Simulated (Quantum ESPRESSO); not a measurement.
# SrCl2 (Fm-3m): phonons by level of theory, part 2 of 2

Wanted: the same phonon run on SrCl2 (Fm-3m) at several levels.

Quantum ESPRESSO 7.5; DFT LDA, scalar-relativistic, plane waves, PseudoDojo norm-conserving pseudopotentials.

So far. Step 11 (Modes with the sum rule, PBE, PseudoDojo NC): With PBE and PseudoDojo NC the highest optical mode lies at 171 cm⁻¹, -10.7 % from the first level, in a cell 11.0 % larger. Step 14 (Modes along a direction of q (0 0 1)): The field moves one mode, from 126 to 217 cm⁻¹; the others stay.

### Step 16. Ground state, PBEsol, PseudoDojo NC

scf.in reads:

```
 &control
    calculation='scf',
    prefix='x',
    outdir='./tmp',
    pseudo_dir='./pseudo',
    tprnfor=.true.,
    tstress=.true.,
 /
 &system
    ibrav=0,
    nat=3,
    ntyp=2,
    ecutwfc=68.0,
    occupations='fixed',
    nbnd=14,
 /
 &electrons
    conv_thr=1.0d-12,
    mixing_beta=0.7,
    electron_maxstep=100,
 /
ATOMIC_SPECIES
 Sr     87.6200  Sr.upf
 Cl     35.4500  Cl.upf
CELL_PARAMETERS angstrom
     0.000000000    3.453226912    3.453226912
     3.453226912    0.000000000    3.453226912
     3.453226912    3.453226912    0.000000000
ATOMIC_POSITIONS crystal
 Sr     0.000000000   0.000000000   0.000000000
 Cl     0.250000000   0.250000000   0.250000000
 Cl     0.750000000   0.750000000   0.750000000
K_POINTS automatic
 6 6 6 0 0 0
```

Launch:

```
OMP_NUM_THREADS=1 mpirun -n 4 pw.x -nk 4 -in scf.in > scf.out
```

Wall time 22 s (4 MPI ranks of Intel Xeon at 2.50GHz (Skylake/Cascade Lake), shared host); 86 s of CPU time.

Read from the output:

```yaml
pressure: -0.002 GPa
```

### Step 17. Linear response at Γ, PBEsol, PseudoDojo NC

It starts from a fresh copy of the ground state of step 16.

ph.in reads:

```
phonons
 &inputph
    prefix='x',
    outdir='./tmp',
    fildyn='g.dyn',
    tr2_ph=1.0d-18,
    epsil=.true.,
 /
0.000000000000 0.000000000000 0.000000000000
```

Launch:

```
OMP_NUM_THREADS=1 mpirun -n 4 ph.x -nk 4 -in ph.in > ph.out
```

It took 6.8 min on 4 MPI ranks.

This step gave:

- miss of the charge sum rule: 0.001680 e
- largest acoustic frequency at the zone centre before the sum rule: -5.02 cm⁻¹
- highest optical zone-centre mode (no LO-TO term): 180.2 cm⁻¹
- lowest optical zone-centre mode: 140.8 cm⁻¹
- mean high-frequency dielectric constant: 3.018
- largest Born charge in size (third of the trace): 2.494 e

Born charge (rows field, columns displacement), before the sum rule (e), principal values of the symmetric part by kind of site:

```
atom  atoms with these values    low  middle   high   mean
 Sr1                        1   2.49    2.49   2.49   2.49
 Cl2                        2  -1.25   -1.25  -1.25  -1.25
```

In full for Cl2:

```
-1.25  0.00  0.00
 0.00 -1.25  0.00
 0.00  0.00 -1.25
```

The acoustic modes at Γ come out as far as 5.0 cm⁻¹ from zero, where they should vanish, a small numerical error; the Born charges miss their sum rule by 0.0017 e, which is good.

### Step 18. Modes with the sum rule, PBEsol, PseudoDojo NC

dynmat.in reads:

```
 &input
    fildyn='g.dyn',
    asr='simple',
    fileig='dynmat.eig',
    lperm=.true.,
 /
```

Launch:

```
dynmat.x -in dynmat.in > dynmat.out
```

Elapsed: 0.69 s, on 1 thread.

Numbers from this step:

```
highest optical zone-centre mode (no LO-TO term) : 180.3 cm⁻¹
lowest optical zone-centre mode                  : 140.9 cm⁻¹
mean static dielectric constant                  : 7.8
```

Unit eigenvectors of the mass-weighted matrix after the sum rule; no LO-TO term. Modes at Γ, with each element's share of the kinetic energy:

```
mode  frequency (cm⁻¹)  symmetry  Sr %  Cl %
   1               0.0  acoustic    55    45
   2               0.0  acoustic    55    45
   3               0.0  acoustic    55    45
   4             140.9       T1u    45    55
   5             140.9       T1u    45    55
   6             140.9       T1u    45    55
   7             180.3       T2g     0   100
   8             180.3       T2g     0   100
   9             180.3       T2g     0   100
```

With PBEsol and PseudoDojo NC the highest optical mode lies at 180 cm⁻¹, -5.9 % from the first level, in a cell 4.8 % larger.

### Step 19. Check by a frozen phonon, PBEsol, PseudoDojo NC

frozen.in reads:

```
 &control
    calculation='scf',
    prefix='x',
    outdir='./tmp',
    pseudo_dir='./pseudo',
    tprnfor=.true.,
 /
 &system
    ibrav=0,
    nat=3,
    ntyp=2,
    ecutwfc=68.0,
    occupations='fixed',
    nbnd=14,
 /
 &electrons
    conv_thr=1.0d-11,
    mixing_beta=0.7,
    electron_maxstep=100,
 /
ATOMIC_SPECIES
 Sr     87.6200  Sr.upf
 Cl     35.4500  Cl.upf
CELL_PARAMETERS angstrom
     0.000000000    3.453226912    3.453226912
     3.453226912    0.000000000    3.453226912
     3.453226912    3.453226912    0.000000000
ATOMIC_POSITIONS crystal
 Sr     0.000000000   0.000000000   0.000000000
 Cl     0.245612207   0.253087937   0.251255826
 Cl     0.754387793   0.746912063   0.748744174
K_POINTS automatic
 6 6 6 0 0 0
```

Launch:

```
OMP_NUM_THREADS=1 mpirun -n 4 pw.x -nk 4 -in frozen.in > frozen.out
```

Run time: 1.7 min. Hardware: 4 MPI ranks.

Numbers from this step:

```
gap on the k-mesh              : 5.254 eV
frequency from the forces      : 179.3 cm⁻¹
frequency from linear response : 180.3 cm⁻¹
```

The forces give 179.3 cm⁻¹ against 180.3 cm⁻¹ from linear response after the sum rule.

### Step 20. A frozen mode, PBEsol, PseudoDojo NC

Edit frozen.in of step 19 so:

```diff
@@ -28,5 +28,5 @@
 ATOMIC_POSITIONS crystal
- Sr     0.000000000   0.000000000   0.000000000
- Cl     0.245612207   0.253087937   0.251255826
- Cl     0.754387793   0.746912063   0.748744174
+ Sr     0.002042886   0.001471848  -0.002072211
+ Cl     0.247475219   0.248181018   0.252560825
+ Cl     0.747475219   0.748181018   0.752560825
 K_POINTS automatic
```

Elapsed: 96 s, on 4 MPI ranks; 6.4 min of CPU time.

This step gave:

| Quantity | Value |
| --- | --- |
| gap on the k-mesh | 5.255 eV |
| frequency from the forces | 140.9 cm⁻¹ |
| frequency from linear response | 140.9 cm⁻¹ |

The forces give 140.9 cm⁻¹ against 140.9 cm⁻¹ from linear response after the sum rule.

### Step 21. The LO-TO splitting (0 0 1)

dynmat.in reads:

```
 &input
    fildyn='g.dyn',
    asr='simple',
    fileig='dynmat.eig',
    q(1)=0.0,
    q(2)=0.0,
    q(3)=1.0,
 /
```

Launch:

```
dynmat.x -in dynmat.in > dynmat.out
```

Run time: 0.67 s. Hardware: 1 thread.

Numbers from this step:

```yaml
highest_mode_moved_by_the_lo_to_term: 226.4 cm⁻¹
```

Zone-centre frequencies as printed; negative means imaginary. Modes:

| mode | frequency (cm⁻¹) |
| --- | --- |
| 1 | 0 |
| 2 | 0 |
| 3 | 0 |
| 4 | 140.9 |
| 5 | 140.9 |
| 6 | 180.3 |
| 7 | 180.3 |
| 8 | 180.3 |
| 9 | 226.4 |

The field moves one mode, from 141 to 226 cm⁻¹; the others stay.

### Step 22. The ladder

Simple sum rule. Levels:

| functional | potentials | ecutwfc (Ry) | k mesh | volume (Å³/atom) | pressure (GPa) | gap (eV) | optical mode 1 (cm⁻¹) | optical mode 2 (cm⁻¹) | optical mode 3 (cm⁻¹) | optical mode 4 (cm⁻¹) | optical mode 5 (cm⁻¹) | optical mode 6 (cm⁻¹) | mean ε∞ | CPU time (s) |
| --- | --- | --- | --- | --- | --- | --- | --- | --- | --- | --- | --- | --- | --- | --- |
| LDA | PseudoDojo norm-conserving | 68 | 6x6x6 | 26.19 | 0 | 5.103 | 155.4 | 155.4 | 155.4 | 191.6 | 191.6 | 191.6 | 3.132 | 1289 |
| PBE | PseudoDojo norm-conserving | 68 | 6x6x6 | 29.07 | 0 | 5.238 | 125.9 | 125.9 | 125.9 | 171 | 171 | 171 | 2.88 | 1738 |
| PBEsol | PseudoDojo norm-conserving | 68 | 6x6x6 | 27.45 | 0 | 5.256 | 140.9 | 140.9 | 140.9 | 180.3 | 180.3 | 180.3 | 3.018 | 1702 |

### Step 23. Summary of results

```
space group after relaxation                                                        : Fm-3m
volume per atom                                                                     : 26.2 Å³
gap on the k-mesh                                                                   : 5.10 eV
highest optical zone-centre mode (no LO-TO term)                                    : 191.6 cm⁻¹
lowest optical zone-centre mode                                                     : 155.4 cm⁻¹
highest mode moved by the LO-TO term                                                : 236.1 cm⁻¹
mean high-frequency dielectric constant                                             : 3.13
largest Born charge in size (third of the trace)                                    : 2.49 e
mean static dielectric constant                                                     : 7.23
imaginary optical modes at the zone centre, first level (no q mesh in this session) : none
highest listed optical mode, LDA with PseudoDojo NC                                 : 191.6 cm⁻¹
highest listed optical mode, PBE with PseudoDojo NC                                 : 171.0 cm⁻¹
highest listed optical mode, PBEsol with PseudoDojo NC                              : 180.3 cm⁻¹
```

Counted from their means, the levels span 10.4 % in volume and 11.4 % in the highest listed mode. Levels with a larger cell give a softer mode. ε∞ runs from 2.88 to 3.132 over the levels. At the LDA level the optical modes of SrCl2 (Fm-3m) at the zone centre (no LO-TO term) run from 155 to 192 cm⁻¹. Along the directions run, the highest mode that the macroscopic field moves lies at 236 cm⁻¹. Lattice motion raises the mean dielectric constant from 3.132 to 7.233. The Born charge of Cl is -1.245 e against a formal charge of -1, somewhat above it. Of the 6 optical modes, 3 are infrared active alone and 3 are Raman active alone; inversion symmetry keeps the two sets apart. These are harmonic frequencies at zero temperature: anharmonic shifts and linewidths and thermal expansion are left out.

[Host names and launcher messages were left out of these logs when they were recorded.]

[Logs are printed without paths, hosts, clocks, repeated set-up lines and the standing remarks that a program may print on its own settings, such as how far it seeks lower states.]

[Hosts, paths, dates, database ids (printed as entryN), source tags and the programs' standing remarks are cut or masked in the printed files.]
